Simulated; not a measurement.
**The substitutional impurity Cu_Zr in ZrO2 (P2_1/c) at charge 0**

Aim: the structure, spin and electronic states of Cu_Zr in ZrO2 (P2_1/c) with charge 0. The model is a cell of 96 host atoms with 1 Zr taken out and 1 Cu put in.

Method: plane-wave PAW DFT, r2SCAN; relaxation and single points of a defect supercell.

**1. Set-up**

The cell holds 96 atoms: 31 Zr, 64 O and 1 Cu. Cell: a = 10.304 Å, b = 10.454 Å, c = 10.658 Å, α = 90.0°, β = 99.4°, γ = 90.0°. It derives from ZrO2 (space group P2_1/c). Nearest the centre at fractional (0.638, 0.521, 0.605): Cu88 at 0.00 Å, O90 at 2.05 Å, O24 at 2.07 Å, O68 at 2.15 Å, O77 at 2.16 Å, O91 at 2.17 Å, O93 at 2.26 Å, O58 at 2.27 Å.

Screening for the image-charge correction: ε∞ = principal values (4.99, 5.46, 5.48), ε0 = principal values (17.55, 22.75, 24.92), computed on the host (DFPT, PBEsol, on the r2SCAN cell), and a cell off the functional's own equilibrium shifts the ionic part.

The cell's shortest repeat is 10.3 Å.

The run is spin-polarised, with the moment locked to 3 μB.

**2. Geometry, r2SCAN**

Each atom starts 0.05 Å or so off its site in a random direction. Forces are taken at one point at (¼, ¼, ¼). The moment is locked at 3 μB to get this spin state; other moments, where tried, are runs of their own.

Contents of q0_M3.relax/input.yaml:

```yaml
crystal:
  lattice:
    - [10.30448712, 0.0, 0.00352834]
    - [0.0, 10.45403705, 0.0]
    - [-1.74354127, 0.0, 10.51483505]
  atoms:
    - { symbol: Zr, position: [0.36192815, 0.47894413, 0.39512011] }
    - { symbol: Zr, position: [0.36192815, 0.27105587, 0.14512011] }
[... 7 atom lines left out ...]
    - { symbol: O, position: [0.22480158, 0.37131398, 0.48895345] }
    - { symbol: O, position: [0.4653976, 0.33315554, 0.32798761] }
[... 1 atom line left out ...]
    - { symbol: Zr, position: [0.36192815, 0.47894413, 0.89512011] }
    - { symbol: Zr, position: [0.36192815, 0.27105587, 0.64512011] }
[... 8 atom lines left out ...]
    - { symbol: O, position: [0.4653976, 0.33315554, 0.82798761] }
    - { symbol: O, position: [0.4653976, 0.41684446, 0.57798761] }
[... 4 atom lines left out ...]
    - { symbol: O, position: [0.0346024, 0.58315554, 0.42201239] }
[... 3 atom lines left out ...]
    - { symbol: O, position: [0.27519842, 0.62131398, 0.26104655] }
[... 1 atom line left out ...]
    - { symbol: O, position: [0.4653976, 0.83315554, 0.32798761] }
[... 2 atom lines left out ...]
    - { symbol: Zr, position: [0.36192815, 0.77105587, 0.64512011] }
[... 2 atom lines left out ...]
    - { symbol: O, position: [0.0346024, 0.58315554, 0.92201239] }
    - { symbol: O, position: [0.0346024, 0.66684446, 0.67201239] }
    - { symbol: O, position: [0.27519842, 0.62868602, 0.51104655] }
[... 1 atom line left out ...]
    - { symbol: O, position: [0.27519842, 0.62131398, 0.76104655] }
[... 1 atom line left out ...]
    - { symbol: O, position: [0.4653976, 0.83315554, 0.82798761] }
    - { symbol: O, position: [0.4653976, 0.91684446, 0.57798761] }
    - { symbol: Zr, position: [0.86192815, 0.47894413, 0.39512011] }
[... 1 atom line left out ...]
    - { symbol: Zr, position: [0.63807185, 0.22894413, 0.35487989] }
[... 4 atom lines left out ...]
    - { symbol: O, position: [0.72480158, 0.37868602, 0.23895345] }
[... 1 atom line left out ...]
    - { symbol: O, position: [0.72480158, 0.37131398, 0.48895345] }
[... 2 atom lines left out ...]
    - { symbol: Zr, position: [0.86192815, 0.47894413, 0.89512011] }
    - { symbol: Zr, position: [0.86192815, 0.27105587, 0.64512011] }
    - { symbol: Zr, position: [0.63807185, 0.22894413, 0.85487989] }
[... 2 atom lines left out ...]
    - { symbol: O, position: [0.5346024, 0.16684446, 0.67201239] }
    - { symbol: O, position: [0.77519842, 0.12868602, 0.51104655] }
    - { symbol: O, position: [0.72480158, 0.37868602, 0.73895345] }
    - { symbol: O, position: [0.77519842, 0.12131398, 0.76104655] }
    - { symbol: O, position: [0.72480158, 0.37131398, 0.98895345] }
    - { symbol: O, position: [0.9653976, 0.33315554, 0.82798761] }
    - { symbol: O, position: [0.9653976, 0.41684446, 0.57798761] }
[... 2 atom lines left out ...]
    - { symbol: Zr, position: [0.63807185, 0.72894413, 0.35487989] }
[... 1 atom line left out ...]
    - { symbol: O, position: [0.5346024, 0.58315554, 0.42201239] }
    - { symbol: O, position: [0.5346024, 0.66684446, 0.17201239] }
    - { symbol: O, position: [0.77519842, 0.62868602, 0.01104655] }
[... 1 atom line left out ...]
    - { symbol: O, position: [0.77519842, 0.62131398, 0.26104655] }
    - { symbol: O, position: [0.72480158, 0.87131398, 0.48895345] }
[... 3 atom lines left out ...]
    - { symbol: Zr, position: [0.86192815, 0.77105587, 0.64512011] }
    - { symbol: Zr, position: [0.63807185, 0.72894413, 0.85487989] }
    - { symbol: Cu, position: [0.63807185, 0.52105587, 0.60487989], spin: 3.0 }
    - { symbol: O, position: [0.5346024, 0.58315554, 0.92201239] }
    - { symbol: O, position: [0.5346024, 0.66684446, 0.67201239] }
    - { symbol: O, position: [0.77519842, 0.62868602, 0.51104655] }
    - { symbol: O, position: [0.72480158, 0.87868602, 0.73895345] }
    - { symbol: O, position: [0.77519842, 0.62131398, 0.76104655] }
[... 2 atom lines left out ...]
    - { symbol: O, position: [0.9653976, 0.91684446, 0.57798761] }
  host:
    repeats: [2, 2, 2]
    atoms:
      - { symbol: Zr, position: [0.7238563, 0.95788826, 0.79024022] }
      - { symbol: Zr, position: [0.7238563, 0.54211174, 0.29024022] }
      # ... 10 more atoms of the perfect host
basis:
  ecutwfc: 500
  xc_grid: 2
hamiltonian:
  xc: r2scan
  pseudopotentials: { kind: paw, paw: { folder: soft_1 } }
kpoints:
  mp_grid: { grid: [1, 1, 1], shift: [0.25, 0.25, 0.25] }
magnetization:
  spin_polarized: true
  initial_magnetization: 3
  spin_locking: { lock_magnetization: hard }
scf:
  occupations: { method: fixed }
  max_iter: 60
output:
  forces: true
  charged_corrections:
    epsilon: [[5.41, 0.0, 0.17], [0.0, 5.46, 0.0], [0.17, 0.0, 5.06]]
    static_epsilon: [[24.57, 0.0, 1.56], [0.0, 22.75, 0.0], [1.56, 0.0, 17.9]]
    defect_position: [0.638072, 0.521056, 0.60488]
relax:
  f_tol: 0.02
  max_steps: 80
  random_displacement: { amplitude: 0.05, seed: 8536 }
checkpoint:
  write: "../q0_M3.relax.run"
  compress: false
  write_wavefunctions: true
  write_every: 100000
```

Run with:

```console
dft run input.yaml --threads 5 --pin off --max-ram 37683MiB --backend cuda --events-out ev --progress --plain --runs-dir out
```

Numbers of over 12 decimals in the logs are rounded to 6 here.

Output:

```text
[... repeated set-up lines and file paths are left out, and long positions are rounded to six places ...]
Warning: This run holds its total moment fixed (magnetization.spin_locking.lock_magnetization: hard) and mixes its density by anderson or broyden (scf.mixing.algorithm, typed or taken by auto). [...]
Engine: dft, x86_64-unknown-linux-gnu
Pseudopotentials: kind: paw
Pseudopotential: Zr, paw, valence charge 12, recommended cutoff 500 eV (meta_gga), soft_1/Zr.paw
Pseudopotential: O, paw, valence charge 6, recommended cutoff 500 eV (meta_gga), soft_1/O.paw
Pseudopotential: Cu, paw, valence charge 19, recommended cutoff 500 eV (meta_gga), soft_1/Cu.paw
Functional definition: r2SCAN
  parameter k0 = 0.174
  parameter k1 = 0.065
  parameter a1 = 4.9479
  exchange = r2scan_x(k0 = k0, k1 = k1, a1 = a1)
  correlation = r2scan_c
device memory: the entry about to start is reckoned to put 9.9 GiB on a device that reports 54.3 GiB free
GPU FFT provider: cuFFT
GPU libraries: cuBLAS 13.8.2, cuFFT 12.4.0, cuSOLVER 12.3.4
Crystal: 96 atoms, lattice volume = 1132.759 Å³
Basis set: ecut = 500 eV, 28759 PW (Γ), exchange–correlation on 160×160×160 points (8 copies of the dense FFT grid, shifted against one another)
Bands: 485, of which v1, the nominal top of the filled ones, is band 388 counted from 1 (387 counted from 0)
Symmetry: 1 space group operations
k-points: 1
Non-local potential: Zr, projectors of the file, l = 0: 3, l = 1: 2, l = 2: 2, l = 3: 1
Non-local potential: O, projectors of the file, l = 0: 2, l = 1: 2, l = 2: 1
Non-local potential: Cu, projectors of the file, l = 0: 3, l = 1: 2, l = 2: 3, l = 3: 1
PAW form: soft (Blöchl's): semilocal exchange-correlation on the pseudo side does not see the compensation charge
PAW frozen core: Zr, regenerated for the run's functional (the file was generated under x = pbe(κ = 0.804, μ = 0.219515), c = pbe(β = 0.066725))
PAW frozen core: O, regenerated for the run's functional (the file was generated under x = pbe(κ = 0.804, μ = 0.219515), c = pbe(β = 0.066725))
PAW frozen core: Cu, regenerated for the run's functional (the file was generated under x = pbe(κ = 0.804, μ = 0.219515), c = pbe(β = 0.066725))
PAW one-centre angular grid: Zr, 590 points (default); XC on 160 Gauss nodes
PAW one-centre angular grid: O, 302 points (default); XC on 160 Gauss nodes
PAW one-centre angular grid: Cu, 590 points (default); XC on 160 Gauss nodes
Initial density: superposition of atomic densities (chi_scale 0.1, normalization cell, long waves kept (reshape's long-wave potential 0.21 eV rms))
Starting moments: Σ|m| = 3 μB on 1 of 96 sites
Initial wavefunctions: pseudopotential atomic-orbital guess
GPU buffer pool allocated for 512000 grid points (all kernels)
GPU transforms: local potential: pruned to the plane-wave sphere, on 75×80×80; band sums: pruned to the plane-wave sphere, on 80×80×80
Functional: x = r2scan, c = r2scan; τ floored in thin density (d = 2e-4 eV/Å³)
SCF iter   1: F=—  HF=-173246.119135 eV  |F-HF|=—  |Δ(HF+E_count)|=         —  Δρ=4.57e-2 (↑4.57e-2 ↓4.47e-2)  dr2=9.98e1  dr2_τ=2.26e0  dr2_m=2.71e-1  M=3.000 μB ∫|m|=3.054 μB  β_m=1.20  ethr=3.10e-3  ⟨swp⟩=5.0  Hψ=2667  notcnv=0  defer=186
preconditioner: auto → Resta (q_TF=auto, 2.561 Å⁻¹)  ε∞=5.3  [insulator: Δε(μ)=0.309 eV  Ē_g=12.191 eV  n_scr=316 (ndim 8)  ℏωp=25.1 eV  f_vac=0.000  ε∞_Penn≈5.3]
spin=Collinear: Resta preconditioning applied to the charge; magnetization (m = ρ↑ − ρ↓) channel mixes plain (no charge-response kernel on spin).
SCF iter   2: F=—  HF=-173243.886418 eV  |F-HF|=—  |Δ(HF+E_count)|=    2.23e0  Δρ=6.97e-2 (↑2.77e-2 ↓6.97e-2)  dr2=4.09e1  dr2_τ=5.02e-1  dr2_m=1.74e1  M=3.000 μB ∫|m|=3.128 μB  β_m=1.20  ethr=3.10e-3  ⟨swp⟩=4.0  Hψ=2147  notcnv=0  defer=187  κ⁻¹=1.0e0(r=1)
SCF iter   3: F=—  HF=-173239.266996 eV  |F-HF|=—  |Δ(HF+E_count)|=    4.62e0  Δρ=2.76e-2 (↑1.95e-2 ↓2.76e-2)  dr2=1.86e1  dr2_τ=2.30e-1  dr2_m=1.81e0  M=3.000 μB ∫|m|=3.312 μB  β_m=1.20  ethr=3.10e-3  ⟨swp⟩=3.0  Hψ=1825  notcnv=0  defer=186  κ⁻¹=7.2e-2(r=2)
SCF iter   4: F=—  HF=-173243.609413 eV  |F-HF|=—  |Δ(HF+E_count)|=    4.34e0  Δρ=1.37e-2 (↑1.29e-2 ↓1.37e-2)  dr2=6.86e0  dr2_τ=8.78e-2  dr2_m=5.31e-2  M=3.000 μB ∫|m|=3.407 μB  β_m=1.20  ethr=2.39e-3  ⟨swp⟩=2.0  Hψ=1042  notcnv=0  defer=189  κ⁻¹=1.1e-2(r=3)
SCF iter   5: F=—  HF=-173245.405275 eV  |F-HF|=—  |Δ(HF+E_count)|=    1.80e0  Δρ=1.61e-2 (↑6.21e-3 ↓1.61e-2)  dr2=4.31e0  dr2_τ=7.08e-2  dr2_m=5.64e-1  M=3.000 μB ∫|m|=3.474 μB  β_m=1.20  ethr=8.85e-4  ⟨swp⟩=2.0  Hψ=1693  notcnv=0  defer=187  κ⁻¹=6.7e-3(r=4)
SCF iter   6: F=—  HF=-173245.652731 eV  |F-HF|=—  |Δ(HF+E_count)|=   2.47e-1  Δρ=1.14e-2 (↑4.29e-3 ↓1.14e-2)  dr2=2.48e0  dr2_τ=2.47e-2  dr2_m=2.56e-1  M=3.000 μB ∫|m|=3.445 μB  β_m=1.20  ethr=5.56e-4  ⟨swp⟩=2.0  Hψ=1559  notcnv=0  defer=187  κ⁻¹=9.9e-4(r=5)
SCF iter   7: F=—  HF=-173245.709616 eV  |F-HF|=—  |Δ(HF+E_count)|=   5.69e-2  Δρ=8.68e-3 (↑2.12e-3 ↓8.68e-3)  dr2=1.17e0  dr2_τ=2.50e-2  dr2_m=2.01e-1  M=3.000 μB ∫|m|=3.472 μB  β_m=1.20  ethr=3.20e-4  ⟨swp⟩=2.5  Hψ=1689  notcnv=0  defer=191  κ⁻¹=2.4e-4(r=6)
SCF iter   8: F=—  HF=-173245.681925 eV  |F-HF|=—  |Δ(HF+E_count)|=   2.77e-2  Δρ=3.78e-3 (↑1.36e-3 ↓3.78e-3)  dr2=2.63e-1  dr2_τ=4.04e-3  dr2_m=3.24e-2  M=3.000 μB ∫|m|=3.435 μB  β_m=1.20  ethr=1.51e-4  ⟨swp⟩=2.0  Hψ=1358  notcnv=0  defer=191  κ⁻¹=9.3e-5(r=7)
SCF iter   9: F=—  HF=-173245.687138 eV  |F-HF|=—  |Δ(HF+E_count)|=   5.21e-3  Δρ=1.71e-3 (↑1.04e-3 ↓1.71e-3)  dr2=6.65e-2  dr2_τ=7.92e-4  dr2_m=5.70e-3  M=3.000 μB ∫|m|=3.424 μB  β_m=1.20  ethr=3.39e-5  ⟨swp⟩=2.5  Hψ=1565  notcnv=0  defer=191  κ⁻¹=6.6e-5(r=8)
SCF iter  10: F=—  HF=-173245.702844 eV  |F-HF|=—  |Δ(HF+E_count)|=   1.57e-2  Δρ=2.20e-3 (↑5.80e-4 ↓2.20e-3)  dr2=6.76e-2  dr2_τ=6.45e-4  dr2_m=1.03e-2  M=3.000 μB ∫|m|=3.432 μB  β_m=1.20  ethr=8.58e-6  ⟨swp⟩=2.0  Hψ=1391  notcnv=0  defer=191  κ⁻¹=6.8e-5(r=8)
SCF iter  11: F=—  HF=-173245.706265 eV  |F-HF|=—  |Δ(HF+E_count)|=   3.42e-3  Δρ=6.54e-4 (↑4.49e-4 ↓6.54e-4)  dr2=8.29e-3  dr2_τ=1.29e-4  dr2_m=4.88e-4  M=3.000 μB ∫|m|=3.423 μB  β_m=1.20  ethr=8.58e-6  ⟨swp⟩=2.0  Hψ=791  notcnv=0  defer=190  κ⁻¹=2.7e-4(r=8)
SCF iter  12: F=—  HF=-173245.707250 eV  |F-HF|=—  |Δ(HF+E_count)|=   9.84e-4  Δρ=1.42e-3 (↑2.25e-4 ↓1.42e-3)  dr2=2.66e-2  dr2_τ=1.98e-4  dr2_m=4.59e-3  M=3.000 μB ∫|m|=3.425 μB  β_m=1.20  ethr=1.07e-6  ⟨swp⟩=2.0  Hψ=1647  notcnv=0  defer=190  κ⁻¹=5.5e-5(r=8)
[...]
SCF iter   2: F=—  HF=-173248.189899 eV  |F-HF|=—  |Δ(HF+E_count)|=   1.28e-2  Δρ=3.22e-4 (↑2.70e-4 ↓3.22e-4)  dr2=1.81e-3  dr2_τ=3.48e-5  dr2_m=1.49e-4  M=3.000 μB ∫|m|=3.398 μB  β_m=1.20  ethr=4.79e-7  ⟨swp⟩=2.0  Hψ=1817  notcnv=0  defer=191  κ⁻¹=1.0e0(r=1)
SCF iter   3: F=—  HF=-173248.191664 eV  |F-HF|=—  |Δ(HF+E_count)|=   1.76e-3  Δρ=1.98e-4 (↑1.98e-4 ↓1.95e-4)  dr2=8.19e-4  dr2_τ=1.75e-5  dr2_m=1.08e-5  M=3.000 μB ∫|m|=3.398 μB  β_m=1.20  ethr=2.34e-7  ⟨swp⟩=2.0  Hψ=1459  notcnv=0  defer=184  κ⁻¹=2.5e-2(r=2)
SCF iter   4: F=—  HF=-173248.190174 eV  |F-HF|=—  |Δ(HF+E_count)|=   1.49e-3  Δρ=1.20e-4 (↑1.14e-4 ↓1.20e-4)  dr2=2.75e-4  dr2_τ=6.53e-6  dr2_m=9.97e-6  M=3.000 μB ∫|m|=3.398 μB  β_m=1.20  ethr=1.06e-7  ⟨swp⟩=2.0  Hψ=1406  notcnv=0  defer=183  κ⁻¹=9.0e-3(r=3)
SCF iter   5: F=—  HF=-173248.190240 eV  |F-HF|=—  |Δ(HF+E_count)|=   6.64e-5  Δρ=5.77e-5 (↑5.77e-5 ↓5.66e-5)  dr2=8.21e-5  dr2_τ=1.81e-6  dr2_m=5.94e-7  M=3.000 μB ∫|m|=3.398 μB  β_m=1.20  ethr=3.55e-8  ⟨swp⟩=2.0  Hψ=1563  notcnv=0  defer=183  κ⁻¹=2.7e-3(r=4)
SCF iter   6: F=—  HF=-173248.191772 eV  |F-HF|=—  |Δ(HF+E_count)|=   1.53e-3  Δρ=3.47e-5 (↑1.94e-5 ↓3.47e-5)  dr2=2.32e-5  dr2_τ=6.59e-7  dr2_m=2.67e-6  M=3.000 μB ∫|m|=3.398 μB  β_m=1.20  ethr=1.06e-8  ⟨swp⟩=2.0  Hψ=1562  notcnv=0  defer=183  κ⁻¹=4.4e-4(r=5)
SCF iter   7: F=—  HF=-173248.191774 eV  |F-HF|=—  |Δ(HF+E_count)|=   2.42e-6  Δρ=1.62e-5 (↑1.45e-5 ↓1.62e-5)  dr2=7.48e-6  dr2_τ=1.09e-7  dr2_m=1.40e-7  M=3.000 μB ∫|m|=3.398 μB  β_m=1.20  ethr=3.00e-9  ⟨swp⟩=2.0  Hψ=1300  notcnv=0  defer=183  κ⁻¹=9.6e-5(r=6)
SCF iter   8: F=—  HF=-173248.191776 eV  |F-HF|=—  |Δ(HF+E_count)|=   1.43e-6  Δρ=1.12e-5 (↑8.92e-6 ↓1.12e-5)  dr2=2.04e-6  dr2_τ=4.75e-8  dr2_m=1.79e-7  M=3.000 μB ∫|m|=3.398 μB  β_m=1.20  ethr=9.66e-10  ⟨swp⟩=2.0  Hψ=1405  notcnv=0  defer=183  κ⁻¹=4.9e-5(r=7)
SCF iter   9: F=—  HF=-173248.191777 eV  |F-HF|=—  |Δ(HF+E_count)|=   8.15e-7  Δρ=6.40e-6 (↑4.17e-6 ↓6.40e-6)  dr2=5.49e-7  dr2_τ=1.33e-8  dr2_m=6.87e-8  M=3.000 μB ∫|m|=3.398 μB  β_m=1.20  ethr=2.64e-10  ⟨swp⟩=2.0  Hψ=1562  notcnv=0  defer=183  κ⁻¹=2.6e-5(r=8)
SCF iter  10: F=—  HF=-173248.191777 eV  |F-HF|=—  |Δ(HF+E_count)|=   2.18e-7  Δρ=2.59e-6 (↑2.41e-6 ↓2.59e-6)  dr2=1.28e-7  dr2_τ=2.95e-9  dr2_m=2.85e-9  M=3.000 μB ∫|m|=3.398 μB  β_m=1.20  ethr=7.09e-11  ⟨swp⟩=2.0  Hψ=1560  notcnv=0  defer=183  κ⁻¹=1.0e-4(r=8)
SCF iter  11: F=-173248.191777 eV  HF=-173248.191777 eV  |F-HF|=2.51e-8  |Δ(HF+E_count)|=   1.04e-7  Δρ=1.30e-6 (↑1.12e-6 ↓1.30e-6)  dr2=3.37e-8  dr2_τ=7.01e-10  dr2_m=7.17e-10  M=3.000 μB ∫|m|=3.398 μB  ethr=1.29e-11  ⟨swp⟩=3.0  Hψ=2528  notcnv=0
SCF 11 converged in 11 iterations: F = -173248.191777 eV  dr2 = 3.37e-8
relax step  11: F+E_penalty+E_count = -173248.19177704 eV  Δ(F+E_penalty+E_count) = -8.820e-4 eV  max|allowed force component| = 1.411e-2 eV/Å  Δτ_max = 0.0060 Å  (11 SCF iters, accepted)
NSCF: frozen V_eff on 1 k-points
the band table was solved once a step of the walk had ended and its energy, with any forces and stress, was formed, with the checks that follow a solve (4852 applications of the Hamiltonian). They found nothing against the state; [...]
iter 1 solved again at ethr=4.46e-12 eV; its pass at ethr=3.10e-3 eV (dr2=3.46e-8 eV) is discarded
SCF iter   1: F=—  HF=-173248.191777 eV  |F-HF|=—  |Δ(HF+E_count)|=         —  Δρ=1.30e-6 (↑1.12e-6 ↓1.30e-6)  dr2=3.36e-8  dr2_τ=7.01e-10  dr2_m=7.17e-10  M=3.000 μB ∫|m|=3.398 μB  β_m=1.20  ethr=4.46e-12  ⟨swp⟩=2.0  Hψ=3467  notcnv=0
SCF iter   2: F=-173248.191777 eV  HF=-173248.191777 eV  |F-HF|=1.60e-8  |Δ(HF+E_count)|=   1.36e-8  Δρ=9.34e-7 (↑8.79e-7 ↓9.34e-7)  dr2=2.07e-8  dr2_τ=3.52e-10  dr2_m=1.42e-10  M=3.000 μB ∫|m|=3.398 μB  ethr=4.34e-12  ⟨swp⟩=2.0  Hψ=1753  notcnv=0
SCF 12 converged in 2 iterations: F = -173248.191777 eV  dr2 = 2.07e-8
NSCF: frozen V_eff on 1 k-points
the band table was solved once a step of the walk had ended and its energy, with any forces and stress, was formed, with the checks that follow a solve (3558 applications of the Hamiltonian). They found nothing against the state; [...]
SCF converged after 2 iterations
Stability not checked: this state was not tested for a lower state beside it, because the mixer in use, unlike msr1, does not test its closes by its own steps (another_mixer; see scf.mixing.algorithm and scf.lower_state_search)
Magnetization: 3.0000 μB (389.0000 up, 386.0000 down)
Absolute magnetization: 3.3987 μB (∫|ρ↑−ρ↓|, with the PAW one-centre terms)
Spin contamination: 0.0146 ħ² per cell (⟨S²⟩ above its minimum at these occupations)
Per-site moments (μB) at R_I (Å): [(-0.00209303, 0.847494), (-0.000138896, 0.846941), (0.000172489, 0.844589), [... 93 left out ...]
Free energy (F): -173248.191777 eV
Harris-Foulkes:  -173248.191777 eV  (|F-HF|=1.60e-8)
Internal energy: -173248.191777 eV  (E = F + TS)
E sigma→0 (E₀):  -173248.191777 eV
Fermi energy:    9.840369 (↑ 9.811340, ↓ 9.840369) eV
--- Per-component energies (eV) ---
  E_band       = -4133.847413
  E_kinetic    = 20958.146818
  E_local      = -45594.268023  (includes V_loc(G=0)·N_el)
  E_nonlocal   = 6405.351563
  E_hartree    = 16427.099564
  E_xc         = -9292.908153
  E_vxc        = -12992.875625  (∫ρ·V_xc dr)
  E_paw        = -104748.561624  (= ΣΔE_a)
  E_vpaw       = -6559.248316  (= ΣTr[D̂ρ^β])
  E_aug_tail   = 0.017463  (compensation charges beyond the density's cutoff)
  E_vtau       = 794.831674  (kinetic-family band-sum trace: ∫τ·v_τ [+ j·A + Jᵃ·Aᵃ] dr)
  E_ewald      = -57395.617050
  E_core_change = -7.452335  (= ΣΔE_core)
  E_smearing   = -0.000000  (= −TS)
  E_closure    = 0.000000  (closes the sum)
  Σ components = -173248.191777   (vs F -173248.191777, Δ=0.00e0)
--- Forces (eV/Å), atoms counted from 1 ---
  atom   1  Zr    -0.00459140    -0.00305101    -0.00125530
  atom   2  Zr    -0.00204734    -0.00670960     0.00217853
  [... 21 atoms left out ...]
  atom  24  O      0.00119791     0.00471444    -0.00280307
  [... 33 atoms left out ...]
  atom  58  O      0.00492576    -0.00306605    -0.00744879
  [... 9 atoms left out ...]
  atom  68  O      0.00263086    -0.00184970     0.01159410
  [... 8 atoms left out ...]
  atom  77  O     -0.00402049    -0.00409137    -0.00917277
  [... 9 atoms left out ...]
  atom  87  Zr    -0.00915793     0.00244436    -0.00844189
  atom  88  Cu     0.00137740     0.00955172     0.01004020
  [... 1 atom left out ...]
  atom  90  O     -0.00484804     0.00251788    -0.00316360
  atom  91  O     -0.00069490    -0.00023016     0.00155425
  [... 1 atom left out ...]
  atom  93  O      0.01238253    -0.00543031    -0.00269066
  [... 3 atoms left out ...]
  max |Σ_I F_I| component: 1.34e-3 eV/Å
--- Band table (eV) ---
  k-point 0 ↑: bands = ["-107.8703", "-63.6624", "-63.6398", "-63.5643", [... 477 left out ...] "17.3798", "17.4120", "17.4735", "17.5100"]
  k-point 0 ↓: bands = ["-105.9925", "-61.8304", "-61.8082", "-61.7984", [... 477 left out ...] "17.3985", "17.4361", "17.4870", "17.5243"]
--- Relaxed structure (11 steps of the walk, 9 accepted, 0 SCFs on fresh bases) ---
  F+E_penalty+E_count = -173248.19177704 eV   max|allowed force component| = 1.411e-2 eV/Å
  atoms:
    - { symbol: Zr, position: [0.359840, 0.477572, 0.394810] }
    - { symbol: Zr, position: [0.360542, 0.269955, 0.144534] }
    [... 21 atoms left out ...]
    - { symbol: O, position: [0.462243, 0.417696, 0.575967] }
    [... 33 atoms left out ...]
    - { symbol: O, position: [0.719141, 0.372066, 0.490892] }
    [... 9 atoms left out ...]
    - { symbol: O, position: [0.726450, 0.394120, 0.739783] }
    [... 8 atoms left out ...]
    - { symbol: O, position: [0.532690, 0.582659, 0.421446] }
    [... 9 atoms left out ...]
    - { symbol: Zr, position: [0.636287, 0.725660, 0.855820] }
    - { symbol: Cu, position: [0.624385, 0.511269, 0.582300] }
    [... 1 atom left out ...]
    - { symbol: O, position: [0.548885, 0.659093, 0.672573] }
    - { symbol: O, position: [0.771705, 0.626006, 0.517556] }
    [... 1 atom left out ...]
    - { symbol: O, position: [0.795561, 0.636192, 0.777132] }
    [... 3 atoms left out ...]
```

It took 28 s on 1 × NVIDIA H100 80GB HBM3 with 5 threads of AMD EPYC 7R13 (Zen 3), shared host; peak memory 3.2 GiB.

(Continued in part 2 of 2.)

[Logs are printed without paths, hosts, clocks, repeated set-up lines and the standing remarks that a program may print on its own settings, such as how far it seeks lower states.]

[Hosts, paths, dates, database ids (printed as entryN), source tags and the programs' standing remarks are cut or masked in the printed files.]

[A defect's name tells the site on which it was built; relaxed atoms can leave that site.]

[For some hosts the program warned that the k-mesh of the response run may be too coarse for force constants and the static dielectric constant; such warnings are not shown here.]
